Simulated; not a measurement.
# CdI2: what the settings do to the optical spectrum

Settings are changed, step by step, from a base run on CdI2. The cell comes from an older database entry, whose edges can differ from later determinations, mostly by under a per cent.

Main program and level: unnamed code; DFT, PBE, plane-wave PAW, default files, scalar-relativistic, independent-particle optical response without local fields.

Report form: the programs' logs are mostly left out.

In doubt: masses and optical values from hybrid runs of this build are listed as unsure, which bears on optical spectra.

**1. Starting point**

The structure is trigonal, space group P-3m1 (No. 164). Conventional cell: a = 4.244 Å, b = 4.244 Å, c = 6.859 Å, α = 90.00°, β = 90.00°, γ = 120.00°. Nearest to I lie 3 Cd at 2.99 Å. Nearest to Cd lie 6 I at 2.99 Å. Farther neighbours and most contacts between anions are not listed.

As a file:

```cif
data_structure
_symmetry_space_group_name_H-M 'P-3m1'
_symmetry_Int_Tables_number 164
_cell_length_a 4.2440
_cell_length_b 4.2440
_cell_length_c 6.8590
_cell_angle_alpha 90.000
_cell_angle_beta 90.000
_cell_angle_gamma 120.000
_cell_volume 106.99
loop_
_atom_site_label
_atom_site_type_symbol
_atom_site_symmetry_multiplicity
_atom_site_Wyckoff_symbol
_atom_site_fract_x
_atom_site_fract_y
_atom_site_fract_z
_atom_site_occupancy
I1 I 2 d 0.66667 0.33333 0.75080 1
Cd1 Cd 1 a 0.00000 0.00000 0.00000 1
```

**2. Spectrum**

The spectrum is a sum over vertical transitions between filled and empty bands at the fixed density, so many empty bands are needed.

File input.yaml:

```yaml
crystal:
  lattice:
    - [4.244, 0.0, 0.0]
    - [-2.122, 3.6754118137, 0.0]
    - [0.0, 0.0, 6.859]
  atoms:
    - { symbol: I, position: [0.6666666667, 0.3333333333, 0.7508] }
    - { symbol: I, position: [0.3333333333, 0.6666666667, 0.2492] }
    - { symbol: Cd, position: [0.0, 0.0, 0.0] }
kpoints:
  mp_grid: { grid: [6, 6, 4] }
scf:
  occupations: { method: fixed }
hamiltonian:
  xc: pbe
  pseudopotentials: { kind: paw }
output:
  optics:
    e_range: [0, 20]
    de: 0.05
    sigma: 0.1
    nscf_kmesh: { grid: [9, 9, 4] }
    bands: { spectra_wanted_up_to: 20 }
```

Run with:

```console
$ dft run input.yaml --threads 4 --pin off --max-ram 8192MiB --backend cpu --events-out ev --progress --plain --runs-dir out
```

Wall time 88 s (4 threads of Arm Neoverse V1, shared host); peak memory 1.4 GiB; 5.7 min of CPU time.

This step gave:

| Property | Result |
| --- | --- |
| electronic dielectric constant ε∞, mean over x, y and z (by symmetry where fewer were run) | 6.034 |
| absorption onset, first axis (α over 10⁴ cm⁻¹, or the direct gap if that lies higher) | 2.669 eV |
| main peak of Im epsilon, first axis | 5.391 eV |
| centre of weight of the strongest loss peak in the window | 16.41 eV |
| photocurrent from vertical transitions in a film 500 nm thick on a perfect mirror (two passes), AM1.5G, no front reflection, all carriers collected | 4.310 mA/cm² |
| least direct gap on the mesh | 2.631 eV |
| bands summed | 76 |
| spectra valid up to | 28.37 eV |
| program's estimate of the k-sum error in Im epsilon | 0.06 % |
| electrons in the f-sum | 33.50 |

The Im ε has structure finer than the step of the table below, so its rows give means over 0.5 eV, whole bins alone (the curve runs from 0 to 20 eV). Peaks (eV: height): E ∥ x or y 3.95: 10.2, 5.40: 10.5, 6.50: 7.41, 8.05: 6.40; E ∥ z 3.50: 5.53, 4.55: 5.25, 5.70: 11.8, 6.80: 9.72, 8.10: 4.86.

Im ε against photon energy; means over each step:

```
photon energy (eV)  E ∥ x or y  E ∥ z
               2.0           0      0
               2.5      0.0833  0.153
               3.0        1.52   3.27
               3.5        4.25   5.34
               4.0        9.15   4.33
               4.5        7.02   4.64
               5.0        6.44   3.64
               5.5        9.98   9.92
               6.0        6.66   9.50
               6.5        6.75   7.59
               7.0        5.39   8.25
               7.5        5.12   4.41
               8.0        5.56   4.17
               8.5        3.78   4.23
               9.0        2.77   3.33
               9.5        2.82   2.52
              10.0        2.10   1.97
              10.5        1.76   1.76
              11.0        1.39   1.56
              11.5        1.24   1.37
              12.0        1.08  0.970
              12.5        1.10   1.05
              13.0        1.06   1.09
              13.5       0.998   1.03
              14.0        1.08  0.989
              14.5       0.893  0.878
              15.0       0.587  0.710
              15.5       0.502  0.484
              16.0       0.466  0.468
              16.5       0.513  0.483
              17.0       0.463  0.440
              17.5       0.474  0.441
              18.0       0.432  0.452
              18.5       0.447  0.435
              19.0       0.399  0.400
              19.5       0.371  0.371
```

**3. Base functional on a coarse mesh, 6×6×4**

A hybrid is affordable only on a coarse mesh and without interpolation, so the base functional is run as a yardstick in that way too.

input.yaml, the sections that differ from step 2:

```yaml
kpoints:
  mp_grid: { grid: [5, 5, 3] }
scf:
  occupations: { method: fixed }
  n_extra_bands: 14
output:
  optics:
    e_range: [0, 12]
    de: 0.05
    sigma: 0.2
    nscf_kmesh: { grid: [6, 6, 4] }
    kdotp_interpolation: "off"
    bands: scf
# crystal, hamiltonian: as in step 2
```

Run time: 3.4 s. Hardware: 4 threads; peak memory 0.38 GiB.

Read-outs, printed or worked out from the files:

- electronic dielectric constant ε∞, mean over x, y and z (by symmetry where fewer were run): 5.891
- least direct gap on the mesh: 2.630 eV
- bands summed: 41
- spectra valid up to: 10.84 eV
- electrons in the f-sum: 17.68

The sum runs over mesh points 0.28 Å⁻¹ apart with no interpolation, so peaks are partly noise of the mesh and static values carry its error.

The runs together, line E ∥ x or y. The Im ε, E ∥ x or y by photon energy; read off at these points:

```
photon energy (eV)  base run  base functional on a coarse mesh, 6×6×4
              2.00         0                                        0
              2.50   0.00177                                    0.240
              3.00      1.54                                     1.21
              3.50      4.19                                     4.19
              3.90      10.1                                     10.6
              4.00      9.83                                     9.76
              4.50      7.27                                     6.40
              5.00      5.45                                     8.70
              5.20      9.64                                     11.4
              5.40      10.5                                     10.1
              5.50      10.2                                     9.65
              6.00      6.14                                     4.55
              6.50      7.41                                     6.43
              7.00      5.03                                     7.65
              7.50      5.26                                     4.68
              8.00      6.26                                     6.78
              8.50      3.59                                     3.58
              9.00      2.66                                      2.7
              9.50      2.92                                     2.92
             10.00      2.04                                     2.00
             10.50      1.75                                     1.65
             11.00      1.37                                        -
             11.50      1.25                                        -
             12.00      1.09                                        -
             12.50      1.13                                        -
             13.00      1.07                                        -
             13.50     0.999                                        -
             14.00      1.07                                        -
             14.50     0.875                                        -
             15.00     0.573                                        -
             15.50      0.51                                        -
             16.00     0.461                                        -
             16.50     0.533                                        -
             17.00     0.454                                        -
             17.50     0.481                                        -
             18.00     0.427                                        -
             18.50     0.454                                        -
             19.00     0.397                                        -
             19.50     0.370                                        -
             20.00     0.334                                        -
```

ε∞ goes from 6.03 to 5.89 and the least direct gap stays at 2.63 eV, in 3.8 % of the base run's time. The lines are 0.2 eV wide here and 0.1 eV there, which moves peaks by itself. This run lacks the estimate for the higher bands; the summed bands alone gave 5.96 in the other.

**4. Hybrid HSE06**

A hybrid functional mixes in exact exchange, which opens the gap towards quasiparticle values at a higher cost.

This step: DFT, HSE06, plane-wave PAW, default files, scalar-relativistic, independent-particle optical response without local fields.

input.yaml: that of step 3 with these lines changed.

```diff
@@ -15,3 +15,3 @@
 hamiltonian:
-  xc: pbe
+  xc: hse06
   pseudopotentials: { kind: paw }
@@ -23,3 +23,2 @@
     nscf_kmesh: { grid: [6, 6, 4] }
-    kdotp_interpolation: "off"
     bands: scf
```

Wall time 22 min (4 threads); peak memory 2.1 GiB.

Numbers from this step:

| Property | Result |
| --- | --- |
| electronic dielectric constant ε∞, mean over x, y and z (by symmetry where fewer were run) | 4.710 |
| least direct gap on the mesh | 3.658 eV |
| spectra valid up to | 9.399 eV |
| electrons in the f-sum | 19.44 |

The sum runs over mesh points 0.28 Å⁻¹ apart with no interpolation, so peaks are partly noise of the mesh and static values carry its error.

The runs together, line E ∥ x or y. Table of Im ε, E ∥ x or y by photon energy; read off at these points:

```
photon energy (eV)  yardstick  hybrid HSE06
             2.000          0             0
             2.250    0.00198             0
             2.500      0.240             0
             2.750       1.65             0
             3.000       1.21             0
             3.250       2.84       0.00171
             3.500       4.19         0.149
             3.750       8.27          1.03
             3.900       10.6          1.06
             4.000       9.76         0.874
             4.250       8.31          1.87
             4.500       6.40          2.98
             4.750       4.74          5.03
             4.950       7.43          8.35
             5.000       8.70          8.29
             5.200       11.4          7.12
             5.250       11.1          7.20
             5.500       9.65          6.98
             5.750       5.69          3.43
             6.000       4.55          8.04
             6.150       4.96          12.1
             6.250       6.00          10.9
             6.400       6.81          7.89
             6.500       6.43          7.87
             6.750       6.41          6.03
             6.950       7.85          4.20
             7.000       7.65          4.09
             7.250       5.66          5.44
             7.500       4.68          6.34
             7.750       4.74          5.32
             8.000       6.78          7.39
             8.050       6.80          7.49
             8.250       4.48          6.04
             8.500       3.58          5.11
             8.750       2.94          4.55
             9.000        2.7          6.34
             9.250       3.17          4.94
             9.500       2.92             -
             9.750       2.01             -
            10.000       2.00             -
            10.250       2.00             -
            10.500       1.65             -
            10.750       1.71             -
```

Against “base functional on a coarse mesh, 6×6×4”: ε∞ goes from 5.89 to 4.71 and the least direct gap goes from 2.63 to 3.66 eV, at 392 times that run's time.

**5. Functional LDA**

The cell stays as it is, so only the potential changes with the functional.

This step: DFT, LDA, plane-wave PAW, default files, scalar-relativistic, independent-particle optical response without local fields.

File input.yaml:

```yaml
crystal:
  lattice:
    - [4.244, 0.0, 0.0]
    - [-2.122, 3.6754118137, 0.0]
    - [0.0, 0.0, 6.859]
  atoms:
    - { symbol: I, position: [0.6666666667, 0.3333333333, 0.7508] }
    - { symbol: I, position: [0.3333333333, 0.6666666667, 0.2492] }
    - { symbol: Cd, position: [0.0, 0.0, 0.0] }
kpoints:
  mp_grid: { grid: [6, 6, 4] }
scf:
  occupations: { method: fixed }
hamiltonian:
  xc: lda
  pseudopotentials: { kind: paw }
output:
  optics:
    e_range: [0, 20]
    de: 0.05
    sigma: 0.1
    nscf_kmesh: { grid: [9, 9, 4] }
    bands: { spectra_wanted_up_to: 20 }
```

Run time: 90 s. Hardware: 4 threads; peak memory 1.4 GiB.

Numbers from this step:

| Property | Result |
| --- | --- |
| electronic dielectric constant ε∞, mean over x, y and z (by symmetry where fewer were run) | 6.409 |
| absorption onset, first axis (α over 10⁴ cm⁻¹, or the direct gap if that lies higher) | 2.453 eV |
| main peak of Im epsilon, first axis | 3.769 eV |
| centre of weight of the strongest loss peak in the window | 16.27 eV |
| photocurrent from vertical transitions in a film 500 nm thick on a perfect mirror (two passes), AM1.5G, no front reflection, all carriers collected | 7.089 mA/cm² |
| least direct gap on the mesh | 2.357 eV |
| bands summed | 76 |
| spectra valid up to | 28.22 eV |
| electrons in the f-sum | 33.61 |

[end of part 1 of 2]

[Logs are printed without paths, hosts, clocks, repeated set-up lines and the standing remarks that a program may print on its own settings, such as how far it seeks lower states.]

[Hosts, paths, dates, database ids (printed as entryN), source tags and the programs' standing remarks are cut or masked in the printed files.]
